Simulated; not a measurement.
## NbVTe2N2 (model structure): what the settings do to the optical spectrum

How far do the settings move the optical read-outs of NbVTe2N2 (model structure)? The cell was made here by substitution or stacking, whether or not such a phase is known.

Main program and level: unnamed code; DFT, PBE+U, plane-wave PAW, default files, scalar-relativistic, independent-particle optical response without local fields.

## Step 1: The structure

The cell holds 6 atoms: 2 Te, 1 Nb, 1 V and 2 N. Cell: a = 3.537 Å, b = 3.537 Å, c = 35.155 Å, α = 90.0°, β = 90.0°, γ = 90.0°. The Nb of the upper face replaced by V in a single layer of NbTeN. Vacuum lies along c. The height across the vacuum is the one that the program set for its solve, not the one typed.

As a file:

```cif
data_structure
_symmetry_space_group_name_H-M 'P 1'
_symmetry_Int_Tables_number 1
_cell_length_a 3.5367
_cell_length_b 3.5367
_cell_length_c 35.1550
_cell_angle_alpha 90.000
_cell_angle_beta 90.000
_cell_angle_gamma 90.000
_cell_volume 439.73
loop_
_atom_site_label
_atom_site_type_symbol
_atom_site_fract_x
_atom_site_fract_y
_atom_site_fract_z
_atom_site_occupancy
Te1 Te 0.00000 0.00000 0.22865 1
Te2 Te 0.50000 0.50000 0.39015 1
Nb3 Nb 0.50000 0.50000 0.27875 1
V4 V 0.00000 0.00000 0.34004 1
N5 N 0.50000 0.00000 0.30940 1
N6 N 0.00000 0.50000 0.30940 1
```

## Step 2: Relaxation

The structure was built or cut out here, so it is relaxed before any spectrum is computed.

This step: DFT, PBE+U, plane-wave PAW, default files, scalar-relativistic, relaxation.

File input.yaml:

```yaml
crystal:
  lattice:
    - [3.53670691, 0.0, 0.0]
    - [0.0, 3.53670691, 0.0]
    - [0.0, 0.0, 21.753876]
  atoms:
    - { symbol: Te, position: [0.0, 0.0, 0.36950561] }
    - { symbol: Te, position: [0.5, 0.5, 0.63049439] }
    - { symbol: Nb, position: [0.5, 0.5, 0.45047567] }
    - { symbol: V, position: [0.0, 0.0, 0.54952433], spin: 2.0 }
    - { symbol: "N", position: [0.5, 0.0, 0.5] }
    - { symbol: "N", position: [0.0, 0.5, 0.5] }
  periodic: [true, true, false]
magnetization:
  spin_polarized: true
kpoints:
  mp_grid: { grid: [8, 8, 1] }
scf:
  occupations: { method: fermi_dirac, width: 0.05 }
hamiltonian:
  xc: pbe
  pseudopotentials: { kind: paw }
  hubbard: [{ species: V, l: d, u_eff: 3.25 }]
output:
  forces: true
  stress: true
relax:
  f_tol: 0.02
  max_steps: 50
  cell: {}
```

Run with:

```console
dft run input.yaml --threads 4 --pin off --max-ram 8192MiB --backend cpu --events-out ev --progress --plain --runs-dir out
```

Numbers of over 12 decimals in the logs are rounded to 6 here.

Output:

```text
[...]
cell:  # Å, volume = 437.0747 Å³
    - [3.526014, 0.0, 0]
    - [0.0, 3.526014, 0.0]
    - [0, 0.0, 35.155035]
  atoms:
    - { symbol: Te, position: [0, 0.0, 0.223620] }
    - { symbol: Te, position: [0.5, 0.5, 0.396739] }
    - { symbol: Nb, position: [0.5, 0.5, 0.281246] }
    - { symbol: V, position: [0, 0.0, 0.337612] }
    - { symbol: N, position: [0.5, 0.0, 0.308589] }
    - { symbol: N, position: [0, 0.5, 0.308589] }
[key lines of the parts left out:]
SCF converged after 10 iterations
Magnetization: 1.7640 μB (34.8820 up, 33.1180 down)
Free energy (F): -22192.301603 eV
Fermi energy:    -5.184764 eV
P = ½ c Tr σ = 0.0002 N/m
```

Run time: 2.5 min. Hardware: 4 threads of Arm Neoverse V2, shared host; peak memory 1.3 GiB.

With the open boundary the program solves in a cell lengthened to 35.2 Å along the normal; volumes below are of that cell.

The steps of the relaxation:

```tsv
step	energy less that of the first step (eV)	largest force component (eV/Å)	volume (Å³)
1	0.0000	2.2916	439.73
2	-0.2986	0.6431	438.07
3	-0.3273	0.3342	436.37
4	-0.3321	0.0241	436.90
5	-0.3321	0.0054	437.07
6*	-0.3313	0.0052	437.07
6*	-0.3313	0.0052	437.07
```

Relaxation steps marked * repeat the geometry before them on a plane-wave basis chosen anew for their cell, so energy and pressure can jump there.

The run keeps the 8 symmetry operations that it works with, so distortions that break them were not tested.

```tsv
cell as run	before	after	change
a (Å)	3.537	3.526	-0.3 %
b (Å)	3.537	3.526	-0.3 %
```

The atoms that moved most (Å, along periodic axes as changes of fractional coordinates times the final cell, across vacuum about the mean position):

```tsv
atom	dx	dy	dz	length
Te2	0.000	0.000	0.232	0.232
Te1	0.000	0.000	-0.177	0.177
Nb3	0.000	0.000	0.088	0.088
V4	0.000	0.000	-0.086	0.086
N5	0.000	0.000	-0.028	0.028
N6	0.000	0.000	-0.028	0.028
```

The relaxed structure:

```
Te Nb V N
1.0
     3.52601    0.00000    0.00000
     0.00000    3.52601    0.00000
     0.00000    0.00000   35.15504
Te Nb V N
2 1 1 2
Direct
  0.00000 0.00000 0.22362
  0.50000 0.50000 0.39674
  0.50000 0.50000 0.28125
  0.00000 0.00000 0.33761
  0.50000 0.00000 0.30859
  0.00000 0.50000 0.30859
```

The relaxation ends with a largest force component of 0.0052 eV/Å.

## Step 3: Spectrum

The spectrum is a sum over vertical transitions between filled and empty bands at the fixed density, so many empty bands are needed.

This step: DFT, PBE+U, plane-wave PAW, default files, scalar-relativistic, independent-particle optical response without local fields.

File input.yaml:

```yaml
crystal:
  lattice:
    - [3.5260141547, 0.0, 0.0]
    - [0.0, 3.5260141547, 0.0]
    - [0.0, 0.0, 35.155035115]
  atoms:
    - { symbol: Te, position: [0.0, 0.0, 0.223620469] }
    - { symbol: Te, position: [0.5, 0.5, 0.3967386719] }
    - { symbol: Nb, position: [0.5, 0.5, 0.2812456934] }
    - { symbol: V, position: [0.0, 0.0, 0.3376124329], spin: 2.0 }
    - { symbol: "N", position: [0.5, 0.0, 0.3085888179] }
    - { symbol: "N", position: [0.0, 0.5, 0.3085888179] }
  periodic: [true, true, false]
magnetization:
  spin_polarized: true
kpoints:
  mp_grid: { grid: [10, 10, 1] }
scf:
  occupations: { method: fermi_dirac, width: 0.1 }
hamiltonian:
  xc: pbe
  pseudopotentials: { kind: paw }
  hubbard: [{ species: V, l: d, u_eff: 3.25 }]
output:
  optics:
    e_range: [0, 12]
    de: 0.05
    sigma: 0.1
    drude_damping: 0.05
    nscf_kmesh: { grid: [14, 14, 1] }
    bands: { spectra_wanted_up_to: 12 }
```

Output:

```text
[...]
Crystal: 6 atoms, lattice volume = 437.075 Å³
Basis set: ecut = 420 eV, 8529 PW (Γ)
Bands: 42, of which v1, the nominal top of the filled ones, is band 34 counted from 1 (33 counted from 0)
[...]
k-points: 21 of 100
[...]
SCF 1 converged in 35 iterations: F = -22192.363864 eV  dr2 = 5.44e-12
[...]
SCF converged after 35 iterations
Magnetization: 1.7744 μB (34.8872 up, 33.1128 down)
[...]
Free energy (F): -22192.363864 eV
[...]
Fermi energy:    -5.118391 eV
[...]
(head of the table of spectra)
# intraband_term = drude
# n_periodic_directions = 2
# eps1_interband_at_0(xx yy zz xy xz yz) = 41.417508 41.417508 5.005103 0.000000 0.000000 0.000000
# eps1_interband_at_0_completed(xx yy zz) = 41.444971 41.444971 5.035578
# k_sum = mesh_cells
# eps2_relative_error = 0.0010
# drude_weight_relative_error = 0.0071
# eps1_interband_at_0_relative_error = 0.0051
# f_sum_interband_n_eff(xx yy zz) = 37.165738 37.165738 39.327589
# f_sum_interband_n_eff_momentum_only(xx yy zz) = 28.376934 28.376934 30.233458
# fermi_ev = -5.131140
# fermi_mp_grid = 14 14 1
# fermi_mp_shift = 0 0 0
# occupation_method = fermi_dirac
# smearing_width_ev = 1e-1
# drude_damping_ev = 5e-2
# drude_plasma_energy_squared_ev2(xx yy zz xy xz yz) = 10.087028 10.087028 0.000000 0.000000 0.000000 0.000000
# drude_plasma_energy_ev(xx yy zz) = 3.176008 3.176008 0.000000
# f_sum_intraband_n_eff(xx yy zz) = 3.197454 3.197454 0.000000
# f_sum_n_eff(xx yy zz) = 40.363192 40.363192 39.327589 of n_electrons = 68.000000
```

Run time: 8.8 min. Hardware: 4 threads; peak memory 4.3 GiB.

Numbers from this step:

| Quantity | Value |
| --- | --- |
| magnetization | 1.774 μB |
| absolute magnetization | 2.491 μB |
| site moments | -1.72e-4, -0.1354, 0.07238, 1.506, -0.07819, -0.07819 μB |
| strongest absorbance peak | 4.124 eV |
| peak absorbance | 19.24 % |
| bands summed | 116 |
| spectra valid up to | 20.60 eV |
| program's estimate of the k-sum error in Im epsilon | 0.1 % |
| electrons in the f-sum | 40.36 |

Table of absorbance of the free sheet, E ∥ x or y by photon energy; read off at these points:

photon energy (eV), absorbance of the free sheet, E ∥ x or y (%) and a bar from the least value:
```
    0.500        5.5 ####
    0.750        3.3 
    1.000        4.1 #
    1.250        8.1 #########
    1.500        8.0 #########
    1.750        9.0 ###########
    2.000        8.1 #########
    2.250        9.9 ############
    2.500       10.3 #############
    2.750       14.8 ######################
    3.000       16.7 #########################
    3.050       16.8 #########################
    3.250       14.6 #####################
    3.500       15.2 ######################
    3.750       16.5 #########################
    4.000       17.8 ###########################
    4.100       19.2 ##############################
    4.250       18.2 ############################
    4.500       16.4 #########################
    4.750       14.7 ######################
    5.000       12.4 #################
    5.250       11.4 ###############
    5.500       12.8 ##################
    5.750       12.1 #################
    6.000       13.7 ####################
    6.250       14.1 ####################
    6.500       12.6 ##################
    6.750       14.2 #####################
    7.000       14.5 #####################
    7.250       15.7 #######################
    7.350       16.1 ########################
    7.500       15.2 #######################
    7.750       14.9 ######################
    8.000       15.6 #######################
    8.150       16.5 #########################
    8.250       15.9 ########################
    8.500       14.3 #####################
    8.750       13.0 ##################
    9.000       14.7 #####################
    9.100       15.3 #######################
    9.250       13.5 ###################
    9.500        9.9 #############
    9.750        9.4 ############
   10.000        9.2 ###########
   10.250        8.4 ##########
   10.500        7.4 ########
   10.750        6.9 #######
   11.000        6.6 ######
   11.250        6.8 #######
   11.500        7.0 #######
   11.750        7.1 #######
   12.000        7.3 ########
```

## Step 4: Functional PBEsol

The cell stays as it is, so only the potential changes with the functional.

This step: DFT, PBEsol+U, plane-wave PAW, default files, scalar-relativistic, independent-particle optical response without local fields.

input.yaml, as its differences from that of step 3:

```diff
@@ -20,3 +20,3 @@
 hamiltonian:
-  xc: pbe
+  xc: pbesol
   pseudopotentials: { kind: paw }
```

Output:

```text
[...]
Crystal: 6 atoms, lattice volume = 437.075 Å³
Basis set: ecut = 420 eV, 8529 PW (Γ)
Bands: 42, of which v1, the nominal top of the filled ones, is band 34 counted from 1 (33 counted from 0)
[...]
k-points: 21 of 100
[...]
SCF 1 converged in 34 iterations: F = -21940.618630 eV  dr2 = 3.63e-12
[...]
SCF converged after 34 iterations
Magnetization: 1.7519 μB (34.8759 up, 33.1241 down)
[...]
Free energy (F): -21940.618630 eV
[...]
Fermi energy:    -5.159656 eV
[...]
(head of the table of spectra)
# intraband_term = drude
# n_periodic_directions = 2
[...]
# eps1_interband_at_0_completed(xx yy zz) = 42.668344 42.668344 5.201902
# k_sum = mesh_cells
# eps2_relative_error = 0.0011
# drude_weight_relative_error = 0.0066
# eps1_interband_at_0_relative_error = 0.0066
# f_sum_interband_n_eff(xx yy zz) = 37.396727 37.396727 39.437455
# f_sum_interband_n_eff_momentum_only(xx yy zz) = 28.611098 28.611098 30.373716
# fermi_ev = -5.171332
# fermi_mp_grid = 14 14 1
# fermi_mp_shift = 0 0 0
# occupation_method = fermi_dirac
# smearing_width_ev = 1e-1
# drude_damping_ev = 5e-2
[...]
# drude_plasma_energy_ev(xx yy zz) = 3.115301 3.115301 0.000000
# f_sum_intraband_n_eff(xx yy zz) = 3.076388 3.076388 0.000000
# f_sum_n_eff(xx yy zz) = 40.473116 40.473116 39.437455 of n_electrons = 68.000000
```

It took 8 min on 4 threads; peak memory 4.3 GiB; 29 min of CPU time.

Numbers from this step:

```
magnetization                                       : 1.752 μB
absolute magnetization                              : 2.515 μB
site moments                                        : 0.001590, -0.1425, 0.07477, 1.493, -0.08474, -0.08474 μB
strongest absorbance peak                           : 4.156 eV
peak absorbance                                     : 19.18 %
spectra valid up to                                 : 20.56 eV
program's estimate of the k-sum error in Im epsilon : 0.11 %
electrons in the f-sum                              : 40.47
```

The runs together. Absorbance of the free sheet against photon energy; read off at these points:

```tsv
photon energy (eV)	base run (%)	functional PBEsol (%)
0.500	5.46	5.73
0.750	3.35	3.70
1.000	4.09	4.79
1.250	8.10	9.14
1.500	8.02	9.33
1.750	8.96	9.46
2.000	8.05	8.06
2.250	9.90	10.5
2.500	10.3	10.5
2.750	14.8	15.4
3.000	16.7	16.6
3.050	16.8	16.2
3.250	14.6	15.3
3.500	15.2	15.1
3.750	16.5	16.1
4.000	17.8	17.6
4.100	19.2	18.9
4.150	19.2	19.2
4.250	18.2	18.7
4.500	16.4	16.9
4.750	14.7	15.1
5.000	12.4	12.2
5.250	11.4	11.3
5.500	12.8	12.8
5.750	12.1	11.7
6.000	13.7	14.2
6.250	14.1	14.6
6.500	12.6	12.3
6.750	14.2	14.5
7.000	14.5	14.9
7.250	15.7	15.8
7.350	16.1	16.1
7.500	15.2	15.2
7.750	14.9	14.7
8.000	15.6	15.5
8.150	16.5	16.8
8.200	16.4	16.8
8.250	15.9	16.3
8.500	14.3	14.4
8.750	13.0	12.8
9.000	14.7	14.3
9.100	15.3	14.8
9.250	13.5	13.8
9.500	9.95	10.3
9.750	9.41	9.40
10.000	9.17	9.26
10.250	8.38	8.24
10.500	7.37	7.38
10.750	6.93	7.09
11.000	6.62	6.66
11.250	6.79	6.69
11.500	7.01	6.93
11.750	7.15	7.11
12.000	7.32	7.23
```

The strongest peak goes from 4.12 to 4.16 eV, at about the same cost.

## Step 5: One more variant

In this try the input is made faulty on purpose, to show what that does.

This step: DFT, PBE+U, plane-wave PAW, default files, scalar-relativistic, independent-particle optical response without local fields.

input.yaml, as its differences from that of step 4:

```diff
@@ -19,4 +19,5 @@
   occupations: { method: fermi_dirac, width: 0.1 }
+  max_iter: 60
 hamiltonian:
-  xc: pbesol
+  xc: pbe
   pseudopotentials: { kind: paw }
@@ -31 +32,2 @@
     bands: { spectra_wanted_up_to: 12 }
+    scissors: -12.0
```

Output:

```text
Te: projections on atomic orbitals take those of the free atom [Kr] 4d10 5s2 5p4, of charge +0.00 (hamiltonian.pseudopotentials.projection_atoms); the dataset's partial waves leave at most 7.8e-6 of an orbital's norm unspanned inside its sphere
Nb: projections on atomic orbitals take those of the free atom [Ar 3d10] 4s2 4p6 4d4 5s1, of charge +0.00 (hamiltonian.pseudopotentials.projection_atoms); the dataset's partial waves leave at most 4.9e-6 of an orbital's norm unspanned inside its sphere
V: projections on atomic orbitals take those of the free atom [Ne] 3s2 3p6 3d3 4s2, of charge +0.00 (hamiltonian.pseudopotentials.projection_atoms); the dataset's partial waves leave at most 5.8e-7 of an orbital's norm unspanned inside its sphere
N: projections on atomic orbitals take those of the free atom [He] 2s2 2p3, of charge +0.00 (hamiltonian.pseudopotentials.projection_atoms); the dataset's partial waves leave at most 9.3e-9 of an orbital's norm unspanned inside its sphere
Engine: dft, aarch64-unknown-linux-gnu
Pseudopotentials: kind: paw
Pseudopotential: Te, paw, valence charge 16, recommended cutoff 420 eV (normal), Te.paw
Pseudopotential: Nb, paw, valence charge 13, recommended cutoff 420 eV (normal), Nb.paw
Pseudopotential: V, paw, valence charge 13, recommended cutoff 420 eV (normal), V.paw
Pseudopotential: N, paw, valence charge 5, recommended cutoff 420 eV (normal), N.paw
Functional definition: PBE
  parameter kappa = 0.804
  parameter beta = 0.066725
  exchange = pbe_x(kappa = kappa, mu = beta*pi^2/3)
  correlation = pbe_c(beta = beta)
Crystal: 6 atoms, lattice volume = 437.075 Å³
Basis set: ecut = 420 eV, 8529 PW (Γ)
Bands: 42, of which v1, the nominal top of the filled ones, is band 34 counted from 1 (33 counted from 0)
Symmetry: 8 space group operations
Space group: P4mm (ITA 99), of the structure as read, at distance tolerance 7.6e-5 Å
Magnetic group: BNS 99.163 (UNI 823), of the structure as read, at distance tolerance 7.6e-5 Å
k-points: 21 of 100
Non-local potential: Te, projectors of the file, l = 0: 2, l = 1: 2, l = 2: 2, l = 3: 2
Non-local potential: Nb, projectors of the file, l = 0: 3, l = 1: 2, l = 2: 2, l = 3: 1
Non-local potential: V, projectors of the file, l = 0: 3, l = 1: 2, l = 2: 3, l = 3: 1
Non-local potential: N, projectors of the file, l = 0: 2, l = 1: 2, l = 2: 1
PAW form: soft (Blöchl's): semilocal exchange-correlation on the pseudo side does not see the compensation charge
PAW one-centre angular grid: Te, 590 points (default); XC on 64 Gauss nodes
PAW one-centre angular grid: Nb, 590 points (default); XC on 64 Gauss nodes
PAW one-centre angular grid: V, 590 points (default); XC on 64 Gauss nodes
PAW one-centre angular grid: N, 110 points (default); XC on 64 Gauss nodes
Initial density: superposition of atomic densities (neutral atoms: chi_scale 0, normalization atom)
Starting moments: Σ|m| = 2 μB on 1 of 6 sites
[...]
preconditioner: auto → none  [metal: Δε(μ)=0.056 eV  Ē_g=7.519 eV  σ=0.100 eV  W_gap=0.14  n_scr=66 (ndim 8)  ℏωp=9.4 eV  f_vac=0.712  D(μ)=3.59/eV (n_scr^D=12)  sad-step TF]
SCF iter   2: F=—  HF=-22193.818128 eV  |F-HF|=—  |Δ(HF+E_count)|=    7.48e0  Δρ=1.62e-2 (↑1.42e-2 ↓1.62e-2)  dr2=1.31e1  dr2_m=2.15e-2  M=2.094 μB ∫|m|=3.055 μB  β_m=0.30  ethr=3.10e-3  ⟨swp⟩=4.1  Hψ=4386  notcnv=0  defer=1
SCF iter   3: F=—  HF=-22194.337319 eV  |F-HF|=—  |Δ(HF+E_count)|=   5.19e-1  Δρ=3.80e-2 (↑3.80e-2 ↓1.31e-2)  dr2=3.39e1  dr2_m=1.28e0  M=0.776 μB ∫|m|=1.672 μB  β_m=0.30  ethr=3.10e-3  ⟨swp⟩=6.3  Hψ=4893  notcnv=0  defer=13
SCF iter   4: F=—  HF=-22192.238749 eV  |F-HF|=—  |Δ(HF+E_count)|=    2.10e0  Δρ=1.06e-2 (↑1.06e-2 ↓6.79e-3)  dr2=2.68e0  dr2_m=4.04e-2  M=1.794 μB ∫|m|=2.869 μB  β_m=1.00  ethr=3.10e-3  ⟨swp⟩=5.3  Hψ=4143  notcnv=0  defer=25
SCF iter   5: F=—  HF=-22193.456257 eV  |F-HF|=—  |Δ(HF+E_count)|=    1.22e0  Δρ=1.11e-2 (↑1.11e-2 ↓8.10e-3)  dr2=4.40e1  dr2_m=2.45e-2  M=1.907 μB ∫|m|=2.877 μB  β_m=1.00  ethr=3.10e-3  ⟨swp⟩=4.4  Hψ=3582  notcnv=0  defer=10
SCF iter   6: F=—  HF=-22192.348697 eV  |F-HF|=—  |Δ(HF+E_count)|=    1.11e0  Δρ=7.18e-3 (↑7.18e-3 ↓3.79e-3)  dr2=2.51e0  dr2_m=4.98e-2  M=1.699 μB ∫|m|=2.695 μB  β_m=0.30  ethr=3.10e-3  ⟨swp⟩=4.2  Hψ=3818  notcnv=0  defer=18
SCF iter   7: F=—  HF=-22192.292071 eV  |F-HF|=—  |Δ(HF+E_count)|=   5.66e-2  Δρ=2.81e-3 (↑2.77e-3 ↓2.81e-3)  dr2=2.01e-1  dr2_m=4.33e-3  M=1.775 μB ∫|m|=2.737 μB  β_m=1.00  ethr=3.10e-3  ⟨swp⟩=2.9  Hψ=2866  notcnv=0  defer=22
SCF iter   8: F=—  HF=-22192.327449 eV  |F-HF|=—  |Δ(HF+E_count)|=   3.54e-2  Δρ=2.65e-3 (↑2.65e-3 ↓1.62e-3)  dr2=1.76e-1  dr2_m=6.76e-3  M=1.709 μB ∫|m|=2.659 μB  β_m=0.30  ethr=2.96e-4  ⟨swp⟩=3.6  Hψ=3568  notcnv=0  defer=23
SCF iter   9: F=—  HF=-22192.327818 eV  |F-HF|=—  |Δ(HF+E_count)|=   3.69e-4  Δρ=1.35e-3 (↑1.35e-3 ↓8.07e-4)  dr2=2.38e-2  dr2_m=1.10e-3  M=1.749 μB ∫|m|=2.661 μB  β_m=1.00  ethr=2.59e-4  ⟨swp⟩=2.7  Hψ=3152  notcnv=0  defer=24
[...]
spin-set hold released at iteration 11 (site moments contracting): the magnetisation degrees of freedom join the quasi-Newton model from the next iteration; the mixer history was flushed
[...]
SCF iter  31: F=—  HF=-22192.363864 eV  |F-HF|=—  |Δ(HF+E_count)|=  8.00e-11  Δρ=4.24e-8 (↑4.24e-8 ↓3.96e-8)  dr2=1.93e-10  dr2_m=2.61e-12  M=1.774 μB ∫|m|=2.490 μB  β_m=0.33  ethr=1.00e-12  ⟨swp⟩=2.4  Hψ=2314  notcnv=0  defer=25
SCF iter  32: F=—  HF=-22192.363864 eV  |F-HF|=—  |Δ(HF+E_count)|=  7.28e-11  Δρ=4.72e-8 (↑4.72e-8 ↓1.56e-8)  dr2=3.88e-10  dr2_m=2.56e-12  M=1.774 μB ∫|m|=2.490 μB  β_m=0.22  ethr=1.00e-12  ⟨swp⟩=2.2  Hψ=2209  notcnv=0  defer=25
SCF iter  33: F=—  HF=-22192.363864 eV  |F-HF|=—  |Δ(HF+E_count)|=  3.64e-10  Δρ=2.83e-8 (↑2.83e-8 ↓1.32e-8)  dr2=5.77e-11  dr2_m=1.39e-12  M=1.774 μB ∫|m|=2.490 μB  β_m=0.39  ethr=1.00e-12  ⟨swp⟩=1.8  Hψ=1904  notcnv=0  defer=25
SCF iter  34: F=—  HF=-22192.363864 eV  |F-HF|=—  |Δ(HF+E_count)|=  1.27e-10  Δρ=2.17e-8 (↑2.17e-8 ↓9.00e-9)  dr2=1.85e-11  dr2_m=7.77e-13  M=1.774 μB ∫|m|=2.490 μB  β_m=0.41  ethr=1.00e-12  ⟨swp⟩=1.9  Hψ=2049  notcnv=0  defer=25
SCF iter  35: F=-22192.363864 eV  HF=-22192.363864 eV  |F-HF|=1.60e-10  |Δ(HF+E_count)|=  4.98e-10  Δρ=1.71e-8 (↑1.71e-8 ↓6.98e-9)  dr2=5.44e-12  dr2_m=3.29e-13  M=1.774 μB ∫|m|=2.490 μB  ethr=1.00e-12  ⟨swp⟩=9.1  Hψ=6261  notcnv=0
SCF 1 converged in 35 iterations: F = -22192.363864 eV  dr2 = 5.44e-12
[...]
NSCF: frozen V_eff on 36 k-points
```

Elapsed: 5.2 min, on 4 threads; peak memory 5.2 GiB.

The run was cut off at the time limit after its SCF cycle had converged; no result of it is taken.

The fault put into the input: a negative scissors shift larger than the direct gap (output.optics.scissors = -12.0).

The cure is to go back to the base run's input.

(Part 1 of 2 ends here.)

[Logs are printed without paths, hosts, clocks, repeated set-up lines and the standing remarks that a program may print on its own settings, such as how far it seeks lower states.]

[Hosts, paths, dates, database ids (printed as entryN), source tags and the programs' standing remarks are cut or masked in the printed files.]
